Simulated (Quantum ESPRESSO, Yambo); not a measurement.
Planning a run of Quantum ESPRESSO 7.5 on FeS2 (Marcasite). The input:

```
&control
  calculation = 'scf'
  prefix = 'x'
  outdir = 'o'
  pseudo_dir = 'pseudo'
/
&system
  ibrav = 0
  nat = 6
  ntyp = 2
  ecutwfc = 82.0
  nbnd = 35
  force_symmorphic = .true.
/
&electrons
  conv_thr = 1e-10
  electron_maxstep = 80
  mixing_beta = 0.5
/
ATOMIC_SPECIES
  Fe 55.845 Fe.upf
  S 32.06 S.upf
CELL_PARAMETERS angstrom
  4.4400000000 0.0000000000 0.0000000000
  0.0000000000 5.3900000000 0.0000000000
  0.0000000000 0.0000000000 3.3700000000
ATOMIC_POSITIONS crystal
  Fe 0.0000000000 0.0000000000 0.0000000000
  Fe 0.5000000000 0.5000000000 0.5000000000
  S 0.2030000000 0.3750000000 0.0000000000
  S 0.2970000000 0.8750000000 0.5000000000
  S 0.7970000000 0.6250000000 0.0000000000
  S 0.7030000000 0.1250000000 0.5000000000
K_POINTS automatic
  6 4 6 0 0 0
```

The database entry behind the starting cell differs from later determinations by our own check (an axis about 0.6 % short against later determinations), so it need not match the best structure at ambient conditions.

```sh
OMP_NUM_THREADS=1 mpirun -n 16 pw.x -nk 8 -in pw.in > pw.out
```

Estimate wall time and host memory on 16 MPI ranks of Arm Neoverse V1, shared host.

It took 31 s; on shared hardware allow 16 s to 63 s. Peak host memory was 1.2 GiB.

[Paths, hosts, dates, memory and timing lines, banners, echoed tables and standing remarks are left out of the program output.]

[Logs are printed without paths, hosts, clocks, repeated set-up lines and the standing remarks that a program may print on its own settings, such as how far it seeks lower states.]

[Runs of the session that timed out or met a known fault of the program may be left out.]

[Hosts, paths, dates, database ids (printed as entryN), source tags and the programs' standing remarks are cut or masked in the printed files.]
